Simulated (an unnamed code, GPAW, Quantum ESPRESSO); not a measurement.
# Bands by layer and vacuum level of the (100) face of CsCl-type TiAl (6-atom slab), part 4 of 8

How far below the vacuum do the levels of the (100) face of CsCl-type TiAl (6-atom slab) lie, and where along the normal do they sit?

unnamed code, Quantum ESPRESSO 7.5 and GPAW 26.7.0; DFT, LDA, plane-wave PAW, default files, scalar-relativistic (the session's first sound run).

So far, work function, upper face (eV): step 3 (relaxation) 4.16; step 4 (layer-resolved bands, DOS and potential) 4.16.

## (5) The same cell in Quantum ESPRESSO

This step: DFT, LDA, plane waves, ultrasoft GBRV pseudopotentials, scalar-relativistic (Quantum ESPRESSO 7.5).

The main run's cell is run in Quantum ESPRESSO, with other potentials, to see which digits hang on the program.

Contents of scf.in:

```
&control
  calculation = 'scf'
  prefix = 'pes'
  outdir = './tmp'
  pseudo_dir = './pp'
  tprnfor = .true.
  tefield = .true.
  dipfield = .true.
/
&system
  ibrav = 0
  nat = 6
  ntyp = 2
  ecutwfc = 40.0
  ecutrho = 200.0
  occupations = 'smearing'
  nbnd = 31
  smearing = 'fd'
  degauss = 0.00367
  edir = 3
  emaxpos = 0.98
  eopreg = 0.04
  eamp = 0.0
/
&electrons
  conv_thr = 6e-09
  mixing_beta = 0.3
  electron_maxstep = 120
  mixing_mode = 'local-TF'
/
ATOMIC_SPECIES
Ti 47.8670 ti_lda_v1.4.uspp.F.UPF
Al 26.9815 al_lda_v1.uspp.F.UPF
CELL_PARAMETERS angstrom
 3.179064000 0.000000000 0.000000000
 0.000000000 3.179064000 0.000000000
 0.000000000 0.000000000 21.947660000
ATOMIC_POSITIONS crystal
Ti 1.000000000 1.000000000 0.667085756
Al 0.500000000 0.500000000 0.601664825
Ti 1.000000000 1.000000000 0.532983707
Al 0.500000000 0.500000000 0.463788121
Ti 1.000000000 1.000000000 0.391364364
Al 0.500000000 0.500000000 0.318940607
K_POINTS automatic
12 12 1 0 0 0
```

On the command line:

```bash
OMP_NUM_THREADS=1 mpirun -n 8 pw.x -nk 8 -in scf.in > scf.out
```

Output:

```text
Program PWSCF v.7.5 starts

     This program is part of the open-source Quantum ESPRESSO suite
     for quantum simulation of materials; please cite
         "P. Giannozzi et al., J. Phys.:Condens. Matter 21 395502 (2009);
         "P. Giannozzi et al., J. Phys.:Condens. Matter 29 465901 (2017);
         "P. Giannozzi et al., J. Chem. Phys. 152 154105 (2020);
          URL
     in publications or presentations arising from this work. More details at

     Parallel version (MPI & OpenMP), running on       8 processor cores
     Number of MPI processes:                 8
     Threads/MPI process:                     1

     MPI processes distributed on     1 nodes
     173347 MiB available memory on the printing compute node when the environment starts

     Current dimensions of program PWSCF are:
     Max number of different atomic species (ntypx) = 10
     Max number of k-points (npk) =  40000
     Max angular momentum in pseudopotentials (lmaxx) =  4
     Presently no symmetry can be used with electric field

     K-points division:     npool     =       8
     Subspace diagonalization in iterative solution of the eigenvalue problem:
     a serial algorithm will be used

     G-vector sticks info
     --------------------
     sticks:   dense  smooth     PW     G-vecs:    dense   smooth      PW
     Sum         577     465    145                71563    51031    8957

     Using Slab Decomposition

     bravais-lattice index     =            0
     lattice parameter (alat)  =       6.0076  a.u.
     unit-cell volume          =    1496.8675 (a.u.)^3
     number of atoms/cell      =            6
     number of atomic types    =            2
     number of electrons       =        45.00
     number of Kohn-Sham states=           31
     kinetic-energy cutoff     =      40.0000  Ry
     charge density cutoff     =     200.0000  Ry
     scf convergence threshold =      6.0E-09
     mixing beta               =       0.3000
     number of iterations used =            8  local-TF  mixing
     Exchange-correlation= SLA  PZ   NOGX NOGC
                           (   1   1   0   0   0   0   0)

     celldm(1)=   6.007560  celldm(2)=   0.000000  celldm(3)=   0.000000
     celldm(4)=   0.000000  celldm(5)=   0.000000  celldm(6)=   0.000000

     crystal axes: (cart. coord. in units of alat)
               a(1) = (   1.000000   0.000000   0.000000 )
               a(2) = (   0.000000   1.000000   0.000000 )
               a(3) = (   0.000000   0.000000   6.903812 )

     reciprocal axes: (cart. coord. in units 2 pi/alat)
               b(1) = (  1.000000  0.000000  0.000000 )
               b(2) = (  0.000000  1.000000  0.000000 )
               b(3) = (  0.000000  0.000000  0.144848 )

     PseudoPot. # 1 for Ti read from file:
     ./pp/ti_lda_v1.4.uspp.F.UPF
     Pseudo is Ultrasoft + core correction, Zval = 12.0
     Generated by new atomic code, or converted to UPF format
     Using radial grid of  851 points,  6 beta functions with:
                l(1) =   0
                l(2) =   0
                l(3) =   1
                l(4) =   1
                l(5) =   2
                l(6) =   2
     Q(r) pseudized with  6 coefficients,  rinner =    1.000   1.000   1.000
                                                       1.000   1.000

     PseudoPot. # 2 for Al read from file:
     ./pp/al_lda_v1.uspp.F.UPF
     Pseudo is Ultrasoft + core correction, Zval =  3.0
     Generated by new atomic code, or converted to UPF format
     Using radial grid of  893 points,  3 beta functions with:
                l(1) =   0
                l(2) =   1
                l(3) =   2
     Q(r) pseudized with  8 coefficients,  rinner =    0.900   0.900   0.900
                                                       0.900   0.900

     atomic species   valence    mass     pseudopotential
     Ti               12.00    47.86700     Ti( 1.00)
     Al                3.00    26.98150     Al( 1.00)

     No symmetry found

   Cartesian axes

     site n.     atom                  positions (alat units)
         1        Ti     tau(   1) = (   1.0000000   1.0000000   4.6054346  )
         2        Al     tau(   2) = (   0.5000000   0.5000000   4.1537808  )
         3        Ti     tau(   3) = (   1.0000000   1.0000000   3.6796193  )
         4        Al     tau(   4) = (   0.5000000   0.5000000   3.2019060  )
         5        Ti     tau(   5) = (   1.0000000   1.0000000   2.7019060  )
         6        Al     tau(   6) = (   0.5000000   0.5000000   2.2019060  )

     number of k points=    74  Fermi-Dirac smearing, width (Ry)=  0.0037
                       cart. coord. in units 2pi/alat
        k(    1) = (   0.0000000   0.0000000   0.0000000), wk =   0.0138889
        k(    2) = (   0.0000000   0.0833333   0.0000000), wk =   0.0277778
        k(    3) = (   0.0000000   0.1666667   0.0000000), wk =   0.0277778
        k(    4) = (   0.0000000   0.2500000   0.0000000), wk =   0.0277778
        k(    5) = (   0.0000000   0.3333333   0.0000000), wk =   0.0277778
        k(    6) = (   0.0000000   0.4166667   0.0000000), wk =   0.0277778
        k(    7) = (   0.0000000  -0.5000000   0.0000000), wk =   0.0138889
        k(    8) = (   0.0833333   0.0000000   0.0000000), wk =   0.0277778
        k(    9) = (   0.0833333   0.0833333   0.0000000), wk =   0.0277778
        k(   10) = (   0.0833333   0.1666667   0.0000000), wk =   0.0277778
        k(   11) = (   0.0833333   0.2500000   0.0000000), wk =   0.0277778
        k(   12) = (   0.0833333   0.3333333   0.0000000), wk =   0.0277778
        k(   13) = (   0.0833333   0.4166667   0.0000000), wk =   0.0277778
        k(   14) = (   0.0833333  -0.5000000   0.0000000), wk =   0.0277778
        k(   15) = (   0.0833333  -0.4166667   0.0000000), wk =   0.0277778
        k(   16) = (   0.0833333  -0.3333333   0.0000000), wk =   0.0277778
[...]
k(   67) = (   0.4166667  -0.0833333   0.0000000), wk =   0.0277778
        k(   68) = (  -0.5000000   0.0000000   0.0000000), wk =   0.0138889
        k(   69) = (  -0.5000000   0.0833333   0.0000000), wk =   0.0277778
        k(   70) = (  -0.5000000   0.1666667   0.0000000), wk =   0.0277778
        k(   71) = (  -0.5000000   0.2500000   0.0000000), wk =   0.0277778
        k(   72) = (  -0.5000000   0.3333333   0.0000000), wk =   0.0277778
        k(   73) = (  -0.5000000   0.4166667   0.0000000), wk =   0.0277778
        k(   74) = (  -0.5000000  -0.5000000   0.0000000), wk =   0.0138889

     Dense  grid:    71563 G-vectors     FFT dimensions: (  27,  27, 192)

[...]
3.0276   3.2689   3.4651   3.4869   3.6391   4.0103   4.6178

          k = 0.0000-0.5000 0.0000 (  6384 PWs)   bands (ev):

[...]
2.9005   3.2124   3.3532   3.5318   3.5542   4.0301   4.7104

          k = 0.0833 0.0000 0.0000 (  6368 PWs)   bands (ev):

[...]
3.3870   3.6000   3.6872   4.3486   4.3565   4.5072   4.5494

          k = 0.0833 0.0833 0.0000 (  6375 PWs)   bands (ev):

[...]
3.4661   3.4770   3.8314   4.1499   4.3940   4.3984   4.4128

          k = 0.0833 0.1667 0.0000 (  6383 PWs)   bands (ev):

[...]
3.4106   3.5888   3.7819   3.9416   4.0872   4.2340   4.2981

          k = 0.0833 0.2500 0.0000 (  6359 PWs)   bands (ev):

[...]
3.2731   3.4661   3.5826   3.7675   3.9388   4.0747   4.3335

          k = 0.0833 0.3333 0.0000 (  6367 PWs)   bands (ev):

[...]
3.1457   3.3195   3.4552   3.6931   3.7959   3.9960   4.5075

          k = 0.0833 0.4167 0.0000 (  6370 PWs)   bands (ev):

[...]
3.1447   3.3534   3.3994   3.6051   3.7662   3.9379   4.5935

          k = 0.0833-0.5000 0.0000 (  6378 PWs)   bands (ev):

[...]
3.1332   3.3424   3.4802   3.4940   3.7723   3.9345   4.6156

          k = 0.0833-0.4167 0.0000 (  6370 PWs)   bands (ev):

[...]
3.1447   3.3534   3.3994   3.6051   3.7662   3.9379   4.5935

          k = 0.0833-0.3333 0.0000 (  6367 PWs)   bands (ev):

[...]
3.1457   3.3195   3.4552   3.6931   3.7959   3.9960   4.5075

          k = 0.0833-0.2500 0.0000 (  6359 PWs)   bands (ev):

[...]
k = 0.0833-0.1667 0.0000 (  6383 PWs)   bands (ev):

[...]
k = 0.0833-0.0833 0.0000 (  6375 PWs)   bands (ev):

[...]
k = 0.1667 0.0000 0.0000 (  6372 PWs)   bands (ev):

[...]
k = 0.1667 0.0833 0.0000 (  6383 PWs)   bands (ev):

[...]
k = 0.1667 0.1667 0.0000 (  6367 PWs)   bands (ev):

[...]
k = 0.1667 0.2500 0.0000 (  6380 PWs)   bands (ev):

[...]
k = 0.1667-0.5000 0.0000 (  6412 PWs)   bands (ev):

[...]
k = 0.1667-0.4167 0.0000 (  6398 PWs)   bands (ev):

[...]
k = 0.1667-0.3333 0.0000 (  6381 PWs)   bands (ev):

[...]
k = 0.1667-0.2500 0.0000 (  6380 PWs)   bands (ev):

[...]
k = 0.1667-0.1667 0.0000 (  6367 PWs)   bands (ev):

[...]
k = 0.1667-0.0833 0.0000 (  6383 PWs)   bands (ev):

[...]
k = 0.2500-0.5000 0.0000 (  6444 PWs)   bands (ev):

[...]
k = 0.2500-0.4167 0.0000 (  6428 PWs)   bands (ev):

[...]
k = 0.2500-0.3333 0.0000 (  6432 PWs)   bands (ev):

[...]
k = 0.3333 0.3333 0.0000 (  6436 PWs)   bands (ev):

[...]
k = 0.3333 0.4167 0.0000 (  6448 PWs)   bands (ev):

[...]
k = 0.3333-0.1667 0.0000 (  6381 PWs)   bands (ev):

[...]
k = 0.3333-0.0833 0.0000 (  6367 PWs)   bands (ev):

[...]
k = 0.4167 0.0000 0.0000 (  6368 PWs)   bands (ev):

[...]
k = 0.4167 0.0833 0.0000 (  6370 PWs)   bands (ev):

[...]
k = 0.4167 0.1667 0.0000 (  6398 PWs)   bands (ev):

[...]
k = 0.4167 0.2500 0.0000 (  6428 PWs)   bands (ev):

[...]
k = 0.4167 0.3333 0.0000 (  6448 PWs)   bands (ev):

[...]
k = 0.4167 0.4167 0.0000 (  6458 PWs)   bands (ev):

[...]
k = 0.4167-0.5000 0.0000 (  6436 PWs)   bands (ev):

[...]
k = 0.4167-0.4167 0.0000 (  6458 PWs)   bands (ev):

[...]
k = 0.4167-0.3333 0.0000 (  6448 PWs)   bands (ev):

[...]
k = 0.4167-0.2500 0.0000 (  6428 PWs)   bands (ev):

[...]
k = 0.4167-0.1667 0.0000 (  6398 PWs)   bands (ev):

[...]
k = 0.4167-0.0833 0.0000 (  6370 PWs)   bands (ev):

[...]
3.1447   3.3534   3.3994   3.6051   3.7662   3.9379   4.5935

          k =-0.5000 0.0000 0.0000 (  6384 PWs)   bands (ev):

[...]
2.9005   3.2124   3.3532   3.5318   3.5542   4.0300   4.7104

          k =-0.5000 0.0833 0.0000 (  6378 PWs)   bands (ev):

[...]
3.1332   3.3424   3.4802   3.4940   3.7723   3.9345   4.6157

          k =-0.5000 0.1667 0.0000 (  6412 PWs)   bands (ev):

[...]
3.2950   3.3527   3.5548   3.8162   3.8873   4.2442   4.3548

          k =-0.5000 0.2500 0.0000 (  6444 PWs)   bands (ev):

[...]
3.2480   3.4417   3.7762   4.0226   4.0685   4.1545   4.8043

          k =-0.5000 0.3333 0.0000 (  6448 PWs)   bands (ev):

[...]
-30.1674 -30.0286 -29.9804 -29.8629  -2.4526  -1.6633  -0.8656  -0.5199
    -0.1952   0.4542   0.6055   0.8744   1.3191   2.3582   3.1299   3.5694
     3.6193   3.7779   3.8202   3.9126   4.3527   4.3588   5.3664

          k =-0.5000 0.4167 0.0000 (  6436 PWs)   bands (ev):

   -53.6456 -53.5528 -53.2999 -30.2922 -30.2902 -30.2802 -30.2095 -30.2091
   -30.1971 -30.0239 -30.0110 -29.8596  -2.2285  -1.3659  -0.4648  -0.1959
     0.0264   0.2893   0.4395   0.9326   1.1966   2.0414   3.0566   3.3862
     3.7295   3.7624   4.1982   4.4930   4.6899   4.8241   5.4327

          k =-0.5000-0.5000 0.0000 (  6392 PWs)   bands (ev):

   -53.6447 -53.5518 -53.2989 -30.2908 -30.2908 -30.2888 -30.2079 -30.2079
   -30.2078 -30.0222 -30.0222 -29.8584  -2.1342  -1.2422  -0.2115  -0.2115
     0.1302   0.2481   0.2481   1.2309   1.2309   1.7431   3.0124   3.1216
     3.7581   3.7581   4.5578   4.5578   4.7998   5.2808   5.4505

     the Fermi energy is     2.7857 ev

!    total energy              =    -377.58341569 Ry
     estimated scf accuracy    <          5.3E-09 Ry
     smearing contrib. (-TS)   =      -0.00455086 Ry
     internal energy E=F+TS    =    -377.57886483 Ry

     The total energy is F=E-TS. E is the sum of the following terms:
     one-electron contribution =   -1862.00862724 Ry
     hartree contribution      =     931.78081196 Ry
     xc contribution           =     -66.25288304 Ry
     ewald contribution        =     618.90178313 Ry
     electric field correction =       0.00005036 Ry

     convergence has been achieved in  29 iterations

     negative rho (up, down):  5.412E-03 0.000E+00

     Forces acting on atoms (cartesian axes, Ry/au):

     atom    1 type  1   force =    -0.00000004    0.00000006    0.00011485
     atom    2 type  2   force =     0.00000000   -0.00000000   -0.00035551
     atom    3 type  1   force =     0.00000004    0.00000002   -0.00027475
     atom    4 type  2   force =     0.00000000   -0.00000001   -0.00705648
     atom    5 type  1   force =    -0.00000002   -0.00000008   -0.02355739
     atom    6 type  2   force =     0.00000001    0.00000001    0.03112928

     Total force =     0.039674     Total SCF correction =     0.000399

     XML data file, charge density, pseudopotentials, collected wavefunctions

     Called by init_run:

     Called by electrons:

     Called by c_bands:

     Called by *egterg:

     Called by h_psi:

     General routines

     Parallel routines

=------------------------------------------------------------------------------=
   JOB DONE.
=------------------------------------------------------------------------------=
[key lines of the parts left out:]
Dipole field         -0.0007 Ry au,
```

This step gave:

| Quantity | Value |
| --- | --- |
| free energy | -5137.2841 eV |
| Fermi energy | 2.786 eV |

## (6) Quantum ESPRESSO: planar potential

pp.x writes the bare plus Hartree potential and average.x takes its planar mean, whose flat part in the vacuum is the vacuum level.

Contents of pp.in:

```
&inputpp
  prefix = 'pes'
  outdir = './tmp'
  filplot = 'v.dat'
  plot_num = 11
/
```

Contents of average.in:

```
1
v.dat
1.0
400
3
3.779
```

On the command line:

```bash
OMP_NUM_THREADS=1 pp.x -in pp.in > pp.out
OMP_NUM_THREADS=1 average.x < average.in > average.out
```

Output:

```text
[banner, memory and clock lines left out]
Program POST-PROC v.7.5 starts

          URL

     ./tmp/pes.save/

     IMPORTANT: XC functional enforced from input :
     Exchange-correlation= PZ
                           (   1   1   0   0   0   0   0)
     Any further DFT definition will be discarded
     Please, verify this is what you really want

     G-vector sticks info

     Check: negative core charge=   -0.000002

     negative rho (up, down):  5.412E-03 0.000E+00

     Adding external electric field

     Computed dipole along edir(3) :
        Dipole               -0.0774 Ry au,         -0.1969 Debye
        Dipole field         -0.0007 Ry au,

        Potential amp.        0.0518 Ry
        Total length         39.8161 bohr

     Calling punch_plot, plot_num =  11

     Adding external electric field

     Computed dipole along edir(3) :
        Dipole               -0.0774 Ry au,         -0.1969 Debye
        Dipole field         -0.0007 Ry au,

        Potential amp.        0.0518 Ry
        Total length         39.8161 bohr

     Writing data to file  v.dat
     Message from routine chdens:
     namelist plot not found or invalid, exiting
```

This step gave:

- work function, upper face: 4.170 eV
- work function, lower face: 3.437 eV

The planar mean, electrostatic potential oscillates, so the rows of the table below give means over windows of 1 Å about each position, cut where the curve ends. Its maxima inside the range that stand out by 2 % of the span (Å: eV): 7.7: -4.70, 9.4: -4.74, 10.9: -5.46, 12.5: -5.51, 13.8: -6.22. Its minima: 7.0: -9.22, 8.6: -13.8, 10.2: -9.22, 11.7: -13.9, 13.2: -9.17, 14.6: -13.8.

From the Fermi level. Planar mean, electrostatic potential against z; means over each step:

```
z (Å)  planar mean, electrostatic potential (eV)
    0                                       3.60
    1                                       3.44
    2                                       3.44
    3                                       3.43
    4                                       3.41
    5                                       3.10
    6                                     0.0582
    7                                      -7.75
    8                                      -7.84
    9                                      -9.41
   10                                      -7.72
   11                                      -7.71
   12                                      -10.6
   13                                      -7.78
   14                                      -8.53
   15                                      -8.75
   16                                       1.89
   17                                       3.85
   18                                       4.13
   19                                       4.17
   20                                       4.17
   21                                       4.17
```

(Part 4 of 8 ends here.)

[Logs are printed without paths, hosts, clocks, repeated set-up lines and the standing remarks that a program may print on its own settings, such as how far it seeks lower states.]

[Hosts, paths, dates, database ids (printed as entryN), source tags and the programs' standing remarks are cut or masked in the printed files.]

[Maps of the electrostatic potential energy from the unnamed code leave out the sawtooth potential of an applied field or a dipole correction, so their vacuum need not be flat; work functions include it.]
